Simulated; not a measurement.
# Levels of theory for the phonons of SnTe (Fm-3m)

Wanted: the same phonon run on SnTe (Fm-3m) at several levels of theory.

Calculated with an electronic-structure code; DFT PBEsol, scalar-relativistic, plane waves, PAW; PAW set soft_1, in the first sound run; inputs show where later runs differ.

The database entry behind the starting cell differs from later determinations by our own check (about 0.3 % short), so it need not match the best structure at ambient conditions.

## 1. Set-up

It takes space group Fm-3m (No. 225, cubic). Conventional cell: a = 6.302 Å, b = 6.302 Å, c = 6.302 Å, α = 90.00°, β = 90.00°, γ = 90.00°. Sn has 6 Te at 3.15 Å nearest. Nearest to Te lie 6 Sn at 3.15 Å. Farther neighbours and most contacts between anions are not listed.

## 2. Relaxation

The cell and atoms are relaxed, since residual forces and stress would shift the frequencies.

The input, input.yaml:

```yaml
crystal:
  lattice:
    - [0.0, 3.15085, 3.15085]
    - [3.15085, 0.0, 3.15085]
    - [3.15085, 3.15085, 0.0]
  atoms:
    - { symbol: Sn, position: [0.0, 0.0, 0.0] }
    - { symbol: Te, position: [0.5, 0.5, 0.5] }
kpoints:
  mp_grid: { grid: [8, 8, 8] }
hamiltonian:
  xc: pbesol
  pseudopotentials: { kind: paw, paw: { folder: soft_1 }, xc_functional: pbe }
scf:
  occupations: { method: gaussian, width: 0.01 }
output:
  forces: true
  stress: true
  eigenvalues: true
  write_density: true
  write_potential: true
  elf: true
  volumetric_format: npy
relax:
  adjacent_minimum: "off"
  f_tol: 0.005
  max_steps: 80
  cell: { stress_tol: 0.05 }
```

Command:

```
> dft run input.yaml --threads 8 --pin off --max-ram 16384MiB --backend cpu --events-out ev --progress --plain --runs-dir out
```

Numbers of over 12 decimals in the logs are rounded to 6 here.

The program printed:

```text
Engine: dft, aarch64-unknown-linux-gnu
Pseudopotentials: kind: paw
Pseudopotential: Sn, paw, valence charge 14, recommended cutoff 420 eV (normal), soft_1/Sn.paw
Pseudopotential: Te, paw, valence charge 16, recommended cutoff 420 eV (normal), soft_1/Te.paw
Functional definition: PBEsol
  exchange = pbesol_x
  correlation = pbesol_c
Crystal: 2 atoms, lattice volume = 62.562 Å³
Basis set: ecut = 420 eV, 1243 PW (Γ), exchange–correlation on 60×60×60 points (8 copies of the dense FFT grid, shifted against one another)
Bands: 19, of which v1, the nominal top of the filled ones, is band 15 counted from 1 (14 counted from 0)
Symmetry: 48 space group operations
Space group: Fm-3m (ITA 225), of the structure as read, at distance tolerance 4.0e-5 Å
k-points: 29 of 512
Non-local potential: Sn, projectors of the file, l = 0: 2, l = 1: 2, l = 2: 2, l = 3: 1
Non-local potential: Te, projectors of the file, l = 0: 2, l = 1: 2, l = 2: 2, l = 3: 1
PAW form: soft (Blöchl's): semilocal exchange-correlation on the pseudo side does not see the compensation charge
PAW frozen core: Sn, regenerated for the run's functional, and the local potential with it (the file was generated under x = pbe(κ = 0.804, μ = 0.219515), c = pbe(β = 0.066725))
PAW frozen core: Te, regenerated for the run's functional, and the local potential with it (the file was generated under x = pbe(κ = 0.804, μ = 0.219515), c = pbe(β = 0.066725))
PAW one-centre angular grid: Sn, 590 points (default); XC on 64 Gauss nodes
PAW one-centre angular grid: Te, 590 points (default); XC on 64 Gauss nodes
Initial density: superposition of atomic densities (chi_scale 0.1, normalization cell, long waves kept (reshape's long-wave potential 0.00 eV rms))
Initial wavefunctions: pseudopotential atomic-orbital guess
Functional: x = pbesol(κ = 0.804, μ = 0.123457), c = pbesol(β = 0.046)
SCF iter   1: F=—  HF=-12852.012539 eV  |F-HF|=—  |Δ(HF+E_count)|=         —  Δρ=1.06e-2  dr2=7.13e-2  ethr=3.10e-3  ⟨swp⟩=7.6  Hψ=3217  notcnv=0
preconditioner: auto → none  [insulator: Δε(μ)=0.154 eV  Ē_g=8.673 eV  σ=0.010 eV  W_gap=1.00  n_scr=14 (ndim 8)  ℏωp=14.8 eV  f_vac=0.000  D(μ)=0.00/eV (n_scr^D=0)  ε∞_Penn≈3.9]
SCF iter   2: F=—  HF=-12852.006382 eV  |F-HF|=—  |Δ(HF+E_count)|=   6.16e-3  Δρ=5.33e-3  dr2=1.87e-2  ethr=2.38e-4  ⟨swp⟩=2.0  Hψ=897  notcnv=0
SCF iter   3: F=—  HF=-12852.006172 eV  |F-HF|=—  |Δ(HF+E_count)|=   2.10e-4  Δρ=4.19e-4  dr2=4.63e-5  ethr=6.23e-5  ⟨swp⟩=3.3  Hψ=1048  notcnv=0
SCF iter   4: F=—  HF=-12852.006181 eV  |F-HF|=—  |Δ(HF+E_count)|=   9.15e-6  Δρ=1.31e-4  dr2=9.65e-6  ethr=1.54e-7  ⟨swp⟩=2.2  Hψ=1084  notcnv=0
SCF iter   5: F=—  HF=-12852.006174 eV  |F-HF|=—  |Δ(HF+E_count)|=   7.22e-6  Δρ=2.11e-5  dr2=9.96e-8  ethr=3.22e-8  ⟨swp⟩=2.0  Hψ=986  notcnv=0
SCF iter   6: F=-12852.006174 eV  HF=-12852.006174 eV  |F-HF|=6.19e-9  |Δ(HF+E_count)|=   2.06e-7  Δρ=6.19e-6  dr2=1.54e-8  ethr=3.32e-10  ⟨swp⟩=10.7  Hψ=4415  notcnv=0
SCF 1 converged in 6 iterations: F = -12852.006174 eV  dr2 = 1.54e-8
  greatest PAW one-centre occupation: 0.998 electrons in one spin orbital (limit 2), on the Te atom at site 1 (counted from 0), in its partial waves of l = 2
relax step   1: F+E_penalty+E_count = -12852.00617427 eV  Δ(F+E_penalty+E_count) = +0.000e0 eV  max|allowed force component| = 1.762e-29 eV/Å  Δτ_max = 0.0000 Å  P = -0.295 GPa  Ω = 62.562 Å³  (6 SCF iters, dr2 threshold 1.00e-7 eV, accepted)
Crystal: 2 atoms, lattice volume = 62.026 Å³
Initial density: handed on by an earlier stage of this run
Initial wavefunctions: those handed on with the density
iter 1 solved again at ethr=4.14e-7 eV; its pass at ethr=3.10e-3 eV (dr2=1.24e-4 eV) is discarded
SCF iter   1: F=—  HF=-12852.006564 eV  |F-HF|=—  |Δ(HF+E_count)|=         —  Δρ=2.18e-4  dr2=6.26e-5  ethr=4.14e-7  ⟨swp⟩=3.0  Hψ=3882  notcnv=0
preconditioner: auto → none  [insulator: Δε(μ)=0.168 eV  Ē_g=8.688 eV  σ=0.010 eV  W_gap=1.00  n_scr=14 (ndim 8)  ℏωp=14.9 eV  f_vac=0.004  D(μ)=0.00/eV (n_scr^D=0)  ε∞_Penn≈3.9]
SCF iter   2: F=—  HF=-12852.006551 eV  |F-HF|=—  |Δ(HF+E_count)|=   1.26e-5  Δρ=1.05e-4  dr2=1.27e-5  ethr=2.09e-7  ⟨swp⟩=1.3  Hψ=559  notcnv=0
iter 3 did not close the SCF: its close was put off for the readings that it lacked (scf_convergence_deferred on its scf_iter line)
SCF iter   3: F=-12852.006549 eV  HF=-12852.006549 eV  |F-HF|=3.02e-8  |Δ(HF+E_count)|=   2.13e-6  Δρ=8.83e-6  dr2=2.12e-8  ethr=4.24e-8  ⟨swp⟩=2.0  Hψ=673  notcnv=0
iter 4 did not close the SCF: its close was put off for the readings that it lacked (scf_convergence_deferred on its scf_iter line)
SCF iter   4: F=-12852.006549 eV  HF=-12852.006549 eV  |F-HF|=2.30e-9  |Δ(HF+E_count)|=   2.58e-8  Δρ=2.59e-6  dr2=2.13e-9  ethr=7.06e-11  ⟨swp⟩=2.6  Hψ=975  notcnv=0
iter 5 did not close the SCF: its close was put off for the readings that it lacked (scf_convergence_deferred on its scf_iter line)
SCF iter   5: F=-12852.006549 eV  HF=-12852.006549 eV  |F-HF|=2.49e-10  |Δ(HF+E_count)|=   3.03e-9  Δρ=4.79e-7  dr2=2.36e-10  ethr=7.09e-12  ⟨swp⟩=2.0  Hψ=841  notcnv=0
SCF iter   6: F=-12852.006549 eV  HF=-12852.006549 eV  |F-HF|=7.28e-12  |Δ(HF+E_count)|=  9.82e-11  Δρ=7.58e-8  dr2=6.27e-12  ethr=1.00e-12  ⟨swp⟩=5.0  Hψ=2758  notcnv=0
SCF 2 converged in 6 iterations: F = -12852.006549 eV  dr2 = 6.27e-12
relax step   2: F+E_penalty+E_count = -12852.00654886 eV  Δ(F+E_penalty+E_count) = -3.746e-4 eV  max|allowed force component| = 9.105e-30 eV/Å  Δτ_max = 0.0000 Å  P = +0.113 GPa  Ω = 62.026 Å³  energy of the carried Pulay correction = +6.436e-5 eV  (6 SCF iters, dr2 threshold 2.00e-7 eV, accepted)
Crystal: 2 atoms, lattice volume = 62.174 Å³
iter 1 solved again at ethr=3.01e-8 eV; its pass at ethr=3.10e-3 eV (dr2=9.02e-6 eV) is discarded
SCF iter   1: F=—  HF=-12852.006583 eV  |F-HF|=—  |Δ(HF+E_count)|=         —  Δρ=6.09e-5  dr2=4.88e-6  ethr=3.01e-8  ⟨swp⟩=3.0  Hψ=3798  notcnv=0
preconditioner: auto → none  [insulator: Δε(μ)=0.160 eV  Ē_g=8.678 eV  σ=0.010 eV  W_gap=1.00  n_scr=14 (ndim 8)  ℏωp=14.9 eV  f_vac=0.005  D(μ)=0.00/eV (n_scr^D=0)  ε∞_Penn≈3.9]
SCF iter   2: F=—  HF=-12852.006582 eV  |F-HF|=—  |Δ(HF+E_count)|=   8.96e-7  Δρ=2.91e-5  dr2=9.86e-7  ethr=1.63e-8  ⟨swp⟩=1.3  Hψ=559  notcnv=0
iter 3 did not close the SCF: its close was put off for the readings that it lacked (scf_convergence_deferred on its scf_iter line)
SCF iter   3: F=-12852.006582 eV  HF=-12852.006582 eV  |F-HF|=2.51e-9  |Δ(HF+E_count)|=   1.61e-7  Δρ=2.49e-6  dr2=1.65e-9  ethr=3.29e-9  ⟨swp⟩=2.0  Hψ=675  notcnv=0
iter 4 did not close the SCF: its close was put off for the readings that it lacked (scf_convergence_deferred on its scf_iter line)
SCF iter   4: F=-12852.006582 eV  HF=-12852.006582 eV  |F-HF|=1.86e-10  |Δ(HF+E_count)|=   1.69e-9  Δρ=7.23e-7  dr2=1.64e-10  ethr=5.51e-12  ⟨swp⟩=2.9  Hψ=1055  notcnv=0
iter 5 did not close the SCF: its close was put off for the readings that it lacked (scf_convergence_deferred on its scf_iter line)
SCF iter   5: F=-12852.006582 eV  HF=-12852.006582 eV  |F-HF|=2.00e-11  |Δ(HF+E_count)|=  2.40e-10  Δρ=1.30e-7  dr2=1.91e-11  ethr=1.00e-12  ⟨swp⟩=2.0  Hψ=841  notcnv=0
SCF iter   6: F=-12852.006582 eV  HF=-12852.006582 eV  |F-HF|=3.64e-12  |Δ(HF+E_count)|=  7.28e-12  Δρ=2.03e-8  dr2=3.92e-13  ethr=1.00e-12  ⟨swp⟩=5.1  Hψ=2401  notcnv=0
SCF 3 converged in 6 iterations: F = -12852.006582 eV  dr2 = 3.92e-13
relax step   3: F+E_penalty+E_count = -12852.00658225 eV  Δ(F+E_penalty+E_count) = -3.339e-5 eV  max|allowed force component| = 3.708e-29 eV/Å  Δτ_max = 0.0000 Å  P = -0.001 GPa  Ω = 62.174 Å³  energy of the carried Pulay correction = +4.657e-5 eV  (6 SCF iters, accepted)
Initial wavefunctions: pseudopotential atomic-orbital guess (no wavefunctions were taken with the density)
iter 1 solved again at ethr=1.39e-7 eV; its pass at ethr=3.10e-3 eV (dr2=4.18e-5 eV) is discarded
SCF iter   1: F=—  HF=-12852.006531 eV  |F-HF|=—  |Δ(HF+E_count)|=         —  Δρ=5.36e-6  dr2=3.30e-9  ethr=1.39e-7  ⟨swp⟩=3.0  Hψ=4856  notcnv=0
eigensolver tolerance schedule: the retry pair's looser diagonalisation over-reported the residual by 12672.90 of it (diagonalisation noise at 1.32 of the residual, at the tolerance the schedule requests for it); recorded, not acted on — ethr = c·dr2/N_el stays at c = 1.0e-1
preconditioner: auto → none  [insulator: Δε(μ)=0.160 eV  Ē_g=8.677 eV  σ=0.010 eV  W_gap=1.00  n_scr=14 (ndim 8)  ℏωp=14.9 eV  f_vac=0.005  D(μ)=0.00/eV (n_scr^D=0)  ε∞_Penn≈3.9]
SCF iter   2: F=—  HF=-12852.006531 eV  |F-HF|=—  |Δ(HF+E_count)|=   4.76e-7  Δρ=2.58e-6  dr2=7.40e-10  ethr=1.10e-11  ⟨swp⟩=3.2  Hψ=1282  notcnv=0
SCF iter   3: F=—  HF=-12852.006531 eV  |F-HF|=—  |Δ(HF+E_count)|=  8.17e-10  Δρ=3.69e-7  dr2=5.06e-11  ethr=2.47e-12  ⟨swp⟩=2.0  Hψ=986  notcnv=0
iter 4 did not close the SCF: its close was put off for the readings that it lacked (scf_convergence_deferred on its scf_iter line)
SCF iter   4: F=-12852.006531 eV  HF=-12852.006531 eV  |F-HF|=1.82e-12  |Δ(HF+E_count)|=  1.27e-11  Δρ=1.29e-7  dr2=3.63e-12  ethr=1.00e-12  ⟨swp⟩=2.0  Hψ=787  notcnv=0
iter 5 did not close the SCF: its close was put off for the readings that it lacked (scf_convergence_deferred on its scf_iter line)
SCF iter   5: F=-12852.006531 eV  HF=-12852.006531 eV  |F-HF|=5.46e-12  |Δ(HF+E_count)|=  1.82e-12  Δρ=4.27e-8  dr2=8.24e-13  ethr=1.00e-12  ⟨swp⟩=1.0  Hψ=551  notcnv=0
iter 6 did not close the SCF: its close was put off for the readings that it lacked (scf_convergence_deferred on its scf_iter line)
SCF iter   6: F=-12852.006531 eV  HF=-12852.006531 eV  |F-HF|=5.46e-12  |Δ(HF+E_count)|=  3.64e-12  Δρ=7.75e-9  dr2=2.30e-14  ethr=1.00e-12  ⟨swp⟩=1.0  Hψ=551  notcnv=0
iter 7 did not close the SCF: its close was put off for the readings that it lacked (scf_convergence_deferred on its scf_iter line)
SCF iter   7: F=-12852.006531 eV  HF=-12852.006531 eV  |F-HF|=7.28e-12  |Δ(HF+E_count)|=  5.46e-12  Δρ=1.01e-9  dr2=2.83e-16  ethr=1.00e-12  ⟨swp⟩=1.0  Hψ=551  notcnv=0
SCF iter   8: F=-12852.006531 eV  HF=-12852.006531 eV  |F-HF|=3.64e-12  |Δ(HF+E_count)|=  7.28e-12  Δρ=2.11e-10  dr2=5.28e-17  ethr=1.00e-12  ⟨swp⟩=3.1  Hψ=1646  notcnv=0
SCF 4 converged in 8 iterations: F = -12852.006531 eV  dr2 = 5.28e-17
relax step   4: F+E_penalty+E_count = -12852.00653092 eV  Δ(F+E_penalty+E_count) = +5.133e-5 eV  max|allowed force component| = 3.997e-29 eV/Å  Δτ_max = 0.0000 Å  P = -0.001 GPa  Ω = 62.174 Å³  stress off target by 1.29e-3 GPa  SCF on the basis re-selected at this cell (its energy is not comparable with the rows above)  (8 SCF iters)
basis re-selected at this cell: Δ(F+E_penalty+E_count) = +5.133e-5 eV, ΔP = -0.000 GPa vs the last step (what re-selecting the basis moved, of the pressure what is left beyond the Pulay correction that the steps carried, after the strain that the cell walked since its last selection, with what the two solves' SCF thresholds leave and, on support functions, any second-order correction that the steps lacked; it is no m [...]
SCF converged after 8 iterations
Free energy (F): -12852.006531 eV
Harris-Foulkes:  -12852.006531 eV  (|F-HF|=3.64e-12)
Internal energy: -12852.006531 eV  (E = F + TS)
E sigma→0 (E₀):  -12852.006531 eV
Fermi energy:    9.668481 eV
--- Per-component energies (eV) ---
  E_band       = -353.697664
  E_kinetic    = 339.391454
  E_local      = -2674.322136  (includes V_loc(G=0)·N_el)
  E_nonlocal   = 215.517325
  E_hartree    = 1333.105134
  E_xc         = -246.441903
  E_vxc        = -182.427461  (∫ρ·V_xc dr)
  E_paw        = -8888.340732  (= ΣΔE_a)
  E_vpaw       = -718.067490  (= ΣTr[D̂ρ^β])
  E_aug_tail   = 0.000378  (compensation charges beyond the density's cutoff)
  E_ewald      = -2931.575700
  E_core_change = 0.659651  (= ΣΔE_core)
  E_smearing   = -0.000000  (= −TS)
  E_closure    = 0.000000  (closes the sum)
  Σ components = -12852.006531   (vs F -12852.006531, Δ=0.00e0)
--- Forces (eV/Å), atoms counted from 1 ---
  atom   1  Sn    -0.00000000     0.00000000    -0.00000000
  atom   2  Te     0.00000000    -0.00000000     0.00000000
  max |Σ_I F_I| component: 7.15e-29 eV/Å
--- Stress (GPa, compression-positive) ---
       -0.001294      -0.000000      -0.000000
       -0.000000      -0.001294      -0.000000
       -0.000000       0.000000      -0.001294
  P = ⅓ Tr σ = -0.0013 GPa (-0.013 kbar)
--- Band table (eV; the first three rows and the last of 29) ---
  k-point 0: bands = [... 11 lower, 4.9471, 7.4950, 7.4950, 7.4950, 12.9900, 12.9900, 12.9900, 14.3719]
  k-point 1: bands = [... 11 lower, 4.2302, 7.5175, 7.5175, 7.9942, 12.3073, 12.3073, 12.3274, 14.2834]
  k-point 2: bands = [... 11 lower, 2.9383, 7.6002, 7.6002, 8.6810, 11.2010, 11.2010, 11.2522, 14.7010]
  k-point 28: bands = [... 11 lower, 2.2346, 4.7619, 4.7619, 8.8296, 10.4683, 14.2245, 14.2245, 15.7147]
--- Relaxed structure (3 steps of the walk, 3 accepted, 1 SCFs on fresh bases) ---
  F+E_penalty+E_count = -12852.00653092 eV   max|allowed force component| = 3.997e-29 eV/Å   (the final SCF, on the basis selected at the relaxed cell)
  cell:  # Å, volume = 62.1736 Å³
    - [0, 3.144310, 3.144310]
    - [3.144310, 0, 3.144310]
    - [3.144310, 3.144310, 0]
  atoms:
    - { symbol: Sn, position: [0, 0, 0] }
    - { symbol: Te, position: [0.500000, 0.500000, 0.500000] }
```

Elapsed: 2.2 s, on 8 threads of Arm Neoverse V2, shared host; peak memory 0.38 GiB; 12 s of CPU time.

The steps of the relaxation:

```
step  energy less that of the first step (eV)  largest force component (eV/Å)  pressure (GPa)  volume (Å³)
   1                                   0.0000                          0.0000           -0.29        62.56
   2                                  -0.0004                          0.0000            0.11        62.03
   3                                  -0.0004                          0.0000            0.00        62.17
  4*                                  -0.0004                          0.0000            0.00        62.17
```

Relaxation steps marked * repeat the geometry before them on a plane-wave basis chosen anew for their cell, so energy and pressure can jump there.

The run keeps the 48 symmetry operations that it works with, so distortions that break them were not tested.

```
conventional cell, symmetrised  before  after  change
                         a (Å)   6.302  6.289  -0.2 %
                         b (Å)   6.302  6.289  -0.2 %
                         c (Å)   6.302  6.289  -0.2 %
              volume (Å³/atom)   31.28  31.09  -0.6 %
```

The relaxed structure:

```
Sn Te
1.0
     0.00000    3.14431    3.14431
     3.14431    0.00000    3.14431
     3.14431    3.14431    0.00000
Sn Te
1 1
Direct
  0.00000 0.00000 0.00000
  0.50000 0.50000 0.50000
```

This step gave:

```yaml
pressure: -0.001294 GPa
gap_on_the_k_mesh: 0.1601 eV
volume_per_atom: 31.09 Å³
direct_gap_on_mesh: 0.1601 eV
```

Electrostatic potential energy in the ac plane of the conventional cell at fractional y = 0.000, with atoms of Sn and Te within 0.2 Å of it. With pseudopotentials it is smooth inside the atoms' cores, unlike the true potential.

Ten even steps from '_' (-21 eV) to '@' (20 eV), each cell a mean:
```
%%::..**##**__::%%**__==##**--__**
..__==**##**--______..++####++..__
--==**######**==----++########++--
**######%%%%####**######%%%%####**
**####%%%%######**######%%%%######
--++**######**++--==**########++==
____==####**==__..__::**####++..__
%%::..**##**..--%%**__==####--__**
@@==__++##++__++@@%%..--****--__%%
==__::**##**::..++--__++####==__::
__::++######++::__..==**####**--__
++**####%%####**++****####%%##****
######%%%%%%############%%%%######
++**####%%####**++**####%%####****
..::++######++::__..==**####**==..
==__::**##**::__==::__++####==__::
@@==..++##++__==@@%%__--****--..%%
```
Columns run along a (6.3 Å; values clipped at the 3rd and 97th percentile), rows up along c (6.3 Å), edges of the conventional cell, whose origin can differ from the input's. Atoms in or near the plane, at fractional coordinates: Sn at (0.00, 0.00), Sn at (0.50, 0.50), Te at (0.50, 0.00), Te at (0.00, 0.50).

Valence density in the ac plane of the conventional cell at fractional y = 0.000, with atoms of Sn and Te within 0.2 Å of it. It is the smooth field of the valence electrons, not physical close to the nuclei.

Ten even steps from '_' (0 e/Å³) to '@' (16 e/Å³), each cell a mean:
```
++::__________--##++..________..==
..______________::..____________..
__________________________________
__________________________________
__________________________________
__________________________________
..______________....____________..
##--__________::++==..________..++
@@==__________--##++..________::##
==..__________..--::____________--
__________________________________
__________________________________
__________________________________
__________________________________
__________________________________
--..__________..==--____________::
**--__________==@@##..________..++
```
Columns run along a (6.3 Å), rows up along c (6.3 Å), edges of the conventional cell, whose origin can differ from the input's. Atoms in or near the plane, at fractional coordinates: Sn at (0.00, 0.00), Sn at (0.50, 0.50), Te at (0.50, 0.00), Te at (0.00, 0.50).

ELF in the ac plane of the conventional cell at fractional y = 0.000, with atoms of Sn and Te within 0.2 Å of it. It is the smooth field of the valence electrons, not physical close to the nuclei.

Ten even steps from '_' (0.00) to '@' (0.60), each cell a mean:
```
__..==++##@@##--__..++@@@@**++--__
::==++++**@@%%**==++##@@##++++==--
++++==----##@@@@%%@@@@%%++--==++++
**++==::..--**%%@@@@%%++::..--++**
@@%%**--..::==++****++--..::++##@@
@@@@@@##----==++++++++==--++%%@@@@
==**@@@@++++++==----++++++%%@@##++
..--##@@##++==..____--++**@@@@++..
__::##@@##++==..____--++**@@%%==__
::==%%@@**++++::....==++++%%@@**--
##%%@@%%====++++====++====**@@%%##
@@@@%%++::::==++++++++--::--##@@@@
####==::..::==**####++--....--**##
++++==::::++%%@@@@@@@@##--::--++++
==++++====%%@@%%####@@@@**====++==
..--++++##@@%%==::--**@@%%++++==..
__..==++##@@##::__..==@@@@**++::__
```
Columns run along a (6.3 Å), rows up along c (6.3 Å), edges of the conventional cell, whose origin can differ from the input's. Atoms in or near the plane, at fractional coordinates: Sn at (0.00, 0.00), Sn at (0.50, 0.50), Te at (0.50, 0.00), Te at (0.00, 0.50).

In this step the volume went from 31.28 to 31.09 Å³/atom.

## 3. Tight relaxation

Phonons need a cell at rest on their own settings, so the relaxation is repeated with tight tolerances on forces and stress, using the mesh and the filling of the phonon run that follows.

input.yaml, the sections that differ from step 2:

```yaml
crystal:
  lattice:
    - [0.0, 3.1443096696, 3.1443096696]
    - [3.1443096696, 0.0, 3.1443096696]
    - [3.1443096696, 3.1443096696, 0.0]
  atoms:
    - { symbol: Sn, position: [0.0, 0.0, 0.0] }
    - { symbol: Te, position: [0.5, 0.5, 0.5] }
output:
  forces: true
  stress: true
  eigenvalues: true
relax:
  adjacent_minimum: "off"
  f_tol: 0.001
  max_steps: 60
  cell: { stress_tol: 0.01 }
# kpoints, hamiltonian, scf: as in step 2
```

The program printed:

```text
[...]
Crystal: 2 atoms, lattice volume = 62.174 Å³
Basis set: ecut = 420 eV, 1243 PW (Γ), exchange–correlation on 60×60×60 points (8 copies of the dense FFT grid, shifted against one another)
Bands: 19, of which v1, the nominal top of the filled ones, is band 15 counted from 1 (14 counted from 0)
Symmetry: 48 space group operations
[...]
k-points: 29 of 512
[...]
k-point 28: bands = [... 11 lower, 2.2346, 4.7619, 4.7619, 8.8296, 10.4683, 14.2245, 14.2245, 15.7147]
--- Relaxed structure (1 steps of the walk, 1 accepted, 1 SCFs on fresh bases) ---
[...]
cell:  # Å, volume = 62.1736 Å³
    - [0.0, 3.1443096696, 3.1443096696]
    - [3.1443096696, 0.0, 3.1443096696]
    - [3.1443096696, 3.1443096696, 0.0]
  atoms:
    - { symbol: Sn, position: [0.0, 0.0, 0.0] }
    - { symbol: Te, position: [0.5, 0.5, 0.5] }
[key lines of the parts left out:]
SCF converged after 9 iterations
Free energy (F): -12852.006531 eV
Fermi energy:    9.668481 eV
P = ⅓ Tr σ = -0.0013 GPa (-0.013 kbar)
```

Wall time 1.2 s (8 threads); peak memory 0.38 GiB.

Little changed from the start: no atom moved by 0.005 Å and no cell edge by 0.1 %.

The forces vanish by symmetry and the pressure is -0.001 GPa, within the tolerances set. The cell now holds 31.09 Å³/atom.

(Continued in part 2 of 3.)

[Logs are printed without paths, hosts, clocks, repeated set-up lines and the standing remarks that a program may print on its own settings, such as how far it seeks lower states.]

[Hosts, paths, dates, database ids (printed as entryN), source tags and the programs' standing remarks are cut or masked in the printed files.]
